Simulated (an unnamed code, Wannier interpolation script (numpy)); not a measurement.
# Ir: Hall response under strain, part 2 of 2

How sensitive is the Hall response of Ir to the lattice?

unnamed code; PBE, plane waves, spinors with spin–orbit coupling; Wannier interpolation.

So far, spin Hall conductivity: step 4 (sums over the zone) 306; step 7 (Berry-phase sums) 369.

The database entry behind the starting cell differs from later determinations by our own check (0.1 to 0.3 % short, probably kX units), so it need not match the best structure at ambient conditions.

### Step 8. Self-consistent run, the unnamed code

Level of this step: PBE plane-wave DFT on spinors with spin-orbit coupling, PAW potentials (unnamed code).

The cell is changed (volume strain -0.060, counted from the unstrained cell), and the chain is run anew.

The cell differs from the one that the last finished run ended in (a 2.762 → 2.654 Å, b 2.762 → 2.654 Å, c 2.762 → 2.654 Å).

Contents of input.yaml:

```yaml
crystal:
  lattice:
    - [0.0, 1.87649515, 1.87649515]
    - [1.87649515, 0.0, 1.87649515]
    - [1.87649515, 1.87649515, 0.0]
  atoms:
    - { symbol: Ir, position: [0.0, 0.0, 0.0] }
kpoints:
  mp_grid: { grid: [10, 10, 10] }
  band_path:
    path:
      - [0.0, 0.0, 0.0]
      - [0.5, 0.0, 0.5]
      - [0.625, 0.25, 0.625]
      - [0.375, 0.375, 0.75]
      - [0.0, 0.0, 0.0]
      - [0.5, 0.5, 0.5]
    npoints: 15
scf:
  occupations: { method: fermi_dirac, width: 0.05 }
  n_extra_bands: 11
  max_iter: 120
hamiltonian:
  xc: pbe
magnetization:
  noncollinear: true
  spin_orbit: true
output:
  write_bands: true
  eigenvalues: true
checkpoint:
  write: ck
```

The run is started by

```sh
$ dft run input.yaml --threads 2 --pin off --max-ram 5120MiB --backend cpu --events-out ev --progress --plain --runs-dir out
```

Numbers of over 12 decimals in the logs are rounded to 6 here.

Log:

```text
[...]
Crystal: 1 atoms, lattice volume = 13.215 Å³
Basis set: ecut = 420 eV, 259 PW (Γ)
Bands: 28, of which v1, the nominal top of the filled ones, is band 17 counted from 1 (16 counted from 0)
Symmetry: 48 space group operations + 48 with time reversal
[...]
k-points: 47 of 1000
Projection manifold: j_resolved (fully-relativistic pseudo-atomic orbitals)
[...]
k-point 0: bands = [... 13 lower, 23.4818, 24.3036, 24.3036, 26.9659, 26.9659, 26.9659, 26.9659, 41.4943, ... 7 higher]
  k-point 1: bands = [... 13 lower, 23.6232, 24.4174, 24.4174, 26.7729, 26.7729, 26.9060, 26.9060, 42.3198, ... 7 higher]
  k-point 2: bands = [... 13 lower, 23.8026, 24.7805, 24.7805, 26.5856, 26.5856, 27.0594, 27.0594, 42.8099, ... 7 higher]
  k-point 46: bands = [... 13 lower, 23.7954, 26.5388, 26.5388, 29.8883, 29.8883, 35.9657, 35.9657, 37.1126, ... 7 higher]
[key lines of the parts left out:]
SCF converged after 6 iterations
Magnetization: |M| = 0.0000 μB,  M = (+0.0000, +0.0000, +0.0000) μB
Free energy (F): -11967.020882 eV
Fermi energy:    28.284960 eV
```

The job ended after 3 s (2 threads of Arm Neoverse V1, shared host; peak memory 0.3 GiB).

This step gave:

| Quantity | Value |
| --- | --- |
| Fermi energy | 28.28 eV |

The run, held to time reversal, converged; its Fermi energy lies at 28.28 eV on this program's zero.

### Step 9. Overlaps and projections

The Wannier step is made anew for this run.

Trial orbitals: Ir 6s, Ir 6p and Ir 5d (18 spinor functions). The windows are counted from the Fermi energy of the run before: outer to 44.5 eV above it, frozen to 3.0 eV.

input.yaml, the sections that differ from step 8:

```yaml
kpoints:
  mp_grid: { grid: [10, 10, 10] }
checkpoint:
  read: ck
output:
  wannier:
    kmesh: [6, 6, 6]
    projections:
      - { species: Ir, l: s, shell: 6 }
      - { species: Ir, l: p, shell: 6 }
      - { species: Ir, l: d, shell: 5 }
    seedname: w
    disentanglement: { window: [16.13, 72.79], frozen_window: [16.13, 31.28] }
# crystal, scf, hamiltonian, magnetization: as in step 8
```

Log:

```text
[...]
Crystal: 1 atoms, lattice volume = 13.215 Å³
Basis set: ecut = 420 eV, 259 PW (Γ)
Bands: 28, of which v1, the nominal top of the filled ones, is band 17 counted from 1 (16 counted from 0)
Symmetry: 48 space group operations + 48 with time reversal
[...]
k-points: 47 of 1000
Projection manifold: j_resolved (fully-relativistic pseudo-atomic orbitals)
[...]
k-point 0: bands = [... 13 lower, 23.4818, 24.3036, 24.3036, 26.9659, 26.9659, 26.9659, 26.9659, 41.4943, ... 7 higher]
  k-point 1: bands = [... 13 lower, 23.6232, 24.4174, 24.4174, 26.7729, 26.7729, 26.9060, 26.9060, 42.3198, ... 7 higher]
  k-point 2: bands = [... 13 lower, 23.8026, 24.7805, 24.7805, 26.5856, 26.5856, 27.0594, 27.0594, 42.8099, ... 7 higher]
  k-point 46: bands = [... 13 lower, 23.7954, 26.5388, 26.5388, 29.8883, 29.8883, 35.9657, 35.9657, 37.1126, ... 7 higher]
[key lines of the parts left out:]
SCF converged after 2 iterations
Magnetization: |M| = 0.0000 μB,  M = (+0.0000, +0.0000, +0.0000) μB
Free energy (F): -11967.020882 eV
Fermi energy:    28.284957 eV
```

The job ended after 8.8 s (2 threads; peak memory 0.54 GiB; 15 s of CPU time).

The run wrote the overlaps, projections and energies for the next step.

### Step 10. Sums over the zone

The script again builds its own model from the overlaps and sums it.

Contents of berry.in:

```
seed = w
model = projections
fermi_energy = 28.28496
temperature = 100
threads = 2
electrons = 9
meshes = 36 36 36  78 78 78  114 114 114
reduce_mesh = true
outer_window = 16.13 72.67
frozen_window = 16.13 31.28
subspace_iterations = 15
spread_steps = 150
start = atomic
broadening = 0.1
bands_file = bands.tsv
path = 0 0 0  0.5 0 0.5  0.625 0.25 0.625  0.375 0.375 0.75  0 0 0  0.5 0.5 0.5
check_window = 1.5
```

The run is started by

```sh
$ python berry.py berry.in
```

Log:

```text
Wannier interpolation of Berry-phase quantities

 bands 46, functions 18, k-points 216 (6 6 6), neighbours 8
 states in the outer window: 32 to 36; frozen: 10 to 12
 subspace: Omega_I = 14.3865 A^2 after 15 iterations; least singular value of the projections 6.72e-02; spread descent 15 steps; share on the trial orbitals 0.9892
 total spread 23.4021 A^2
   n      centre (A)                     spread (A^2)
   1    0.0000    0.0000    0.0000     1.5853
   2    0.0000    0.0000    0.0000     1.5853
   3    0.0000    0.0000    0.0000     1.9907
   4    0.0000    0.0000    0.0000     1.9907
   5    0.0000    0.0000    0.0000     1.9908
   6    0.0000    0.0000    0.0000     1.9908
[...]
sums are averaged over 96 operations of the point group (48 with time reversal)
 Fermi level of the model for 9 electrons at 100 K: 28.1788 eV (-106 meV from the typed one)

 bands on the path within 1.5 eV of the Fermi level: miss against the run's own, r.m.s. 6.4 meV, largest 37 meV (532 levels)
 model ready after 7 s

 anomalous Hall conductivity at the Fermi level (S/cm)
   mesh            T = 0: yz          zx          xy    |  T: yz          zx          xy       seconds   points summed
   36   36   36          0.0         0.0         0.0  |         0.0         0.0         0.0      13.0     46656
   78   78   78          0.0         0.0         0.0  |         0.0         0.0         0.0       5.3     18144
  114  114  114          0.0         0.0         0.0  |         0.0         0.0         0.0      15.3     47520
 mesh 36 36 36: spin Hall z:xy x:yz y:zx     234.2     234.2     234.2; orbital    5522.7    5522.7    5522.7; Nernst   0.000   0.000   0.000
 mesh 78 78 78: spin Hall z:xy x:yz y:zx     240.5     240.5     240.5; orbital    5530.3    5530.3    5530.3; Nernst   0.000   0.000   0.000
 mesh 114 114 114: spin Hall z:xy x:yz y:zx     231.8     231.8     231.8; orbital    5539.4    5539.4    5539.4; Nernst   0.000   0.000   0.000
 largest part removed by the averaging on the shifted mesh 36 36 36 (noise of model and mesh): ahc 0, shc 35, ohc 27

 at the Fermi level, T = 100 K: states below 9.000, density of states 0.820 /eV a cell
[...]
plasma energies xx yy zz (eV):   10.638   10.638   10.638
[...]
spin Hall conductivity ((hbar/e) S/cm); rows current, columns field
   x         0.0        0.0        0.0
             0.0        0.0      231.8
             0.0     -231.8        0.0
   y         0.0        0.0     -231.8
             0.0        0.0        0.0
           231.8        0.0        0.0
   z         0.0      231.8        0.0
          -231.8        0.0        0.0
             0.0        0.0        0.0
 orbital (atom-centred) Hall conductivity ((hbar/e) S/cm); rows current, columns field
   x         0.0        0.0        0.0
             0.0        0.0     5539.4
             0.0    -5539.4        0.0
   y         0.0        0.0    -5539.4
             0.0        0.0        0.0
          5539.4        0.0        0.0
   z         0.0     5539.4        0.0
         -5539.4        0.0        0.0
             0.0        0.0        0.0
[...]
done after 41 s
```

Elapsed: 41 s, on 2 threads; peak memory 0.33 GiB.

Counting electrons on the dense mesh moves the Fermi energy by -106 meV from the typed one; the mesh and smearing of the self-consistent run and the miss of the model all enter. All sums of the script use the moved value.

The model follows the run's bands within 1.5 eV of the Fermi energy to 6.4 meV r.m.s. and 37 meV at worst, inside the 50 and 400 meV that were set as limits.

On the meshes from coarse to fine the spin Hall component z:xy at 100 K reads 234, 240 and 232 (hbar/e) S/cm. The last step changes it by about 4 %.

### Step 11. Trends

```csv
run,spin Hall conductivity ((hbar/e) S/cm),"miss along the path near the Fermi energy, r.m.s. (eV)",core-minutes
unstrained,306,0.0144,2.0
volume strain +0.060,369,0.0135,1.7
volume strain -0.060,232,0.00638,1.8
```

The runs together, line z:xy. Spin Hall conductivity, z:xy against shift of the Fermi energy, zero at the neutral filling; values in (hbar/e) S/cm:

```csv
shift of the Fermi energy (eV),unstrained,volume strain +0.060,volume strain -0.060
-1.50,-513,-466,-614
-1.40,-590,-490,-671
-1.35,-619,-521,-702
-1.25,-678,-592,-707
-1.20,-711,-621,-561
-1.10,-600,-683,-452
-1.00,-452,-625,-390
-0.95,-413,-496,-366
-0.85,-348,-399,-313
-0.75,-288,-325,-265
-0.70,-258,-288,-240
-0.60,-197,-219,-189
-0.55,-166,-182,-164
-0.45,-97.5,-106,-109
-0.35,-26.8,-23.3,-41.8
-0.30,15.3,25.9,-14.1
-0.20,100,123,63.9
-0.10,191,234,136
-0.05,250,303,184
0.00,306,369,232
0.05,360,434,272
0.10,434,510,328
0.20,560,648,436
0.30,700,786,586
0.35,766,872,645
0.45,911,1020,789
0.55,1068,1224,924
0.60,1148,1386,1003
0.70,1406,1764,1150
0.75,1582,1924,1254
0.85,1901,2045,1508
0.95,2001,2034,1820
1.00,2008,1991,1906
1.10,1961,1882,1951
1.20,1867,1751,1910
1.25,1808,1675,1880
1.35,1671,1550,1873
1.40,1600,1486,1723
1.50,1485,1384,1600
```

The three components z:xy, x:yz and y:zx, in (ħ/e) S/cm:

```csv
run,z:xy,x:yz,y:zx
unstrained,306,306,306
volume strain +0.060,369,369,369
volume strain -0.060,232,232,232
```

### Step 12. Outcome

```json
{"spin Hall conductivity z:xy, unstrained": "306 (hbar/e) S/cm", "spin Hall conductivity z:xy, volume strain +0.060": "369 (hbar/e) S/cm", "spin Hall conductivity z:xy, volume strain -0.060": "232 (hbar/e) S/cm"}
```

**Reading.** The three components, equal by symmetry, span 232 to 369 (ħ/e) S/cm over the 3 runs whose values stand. The key l_leaves_out is set in some of the runs alone, so the orbital Hall values in their logs rest on different operators. Some of the Wannier steps also ran the program's own minimisation, which adds to their cost and isn't used in the sums. Only the intrinsic part is computed; wherever there are carriers, scattering adds side-jump and skew parts of either sign.

[Logs and program files are shortened in this print: banners, set-up blocks, solver, clock and traceback lines can be left out without a mark of their own.]

[Logs are printed without paths, hosts, clocks, repeated set-up lines and the standing remarks that a program may print on its own settings, such as how far it seeks lower states.]

[Hosts, paths, dates, database ids (printed as entryN), source tags and the programs' standing remarks are cut or masked in the printed files.]

[Where a cell is said to come from a database of computed structures, the database is the Materials Project.]

[Lattice constants of own cells that a recipe calls measured were typed without a cited source.]
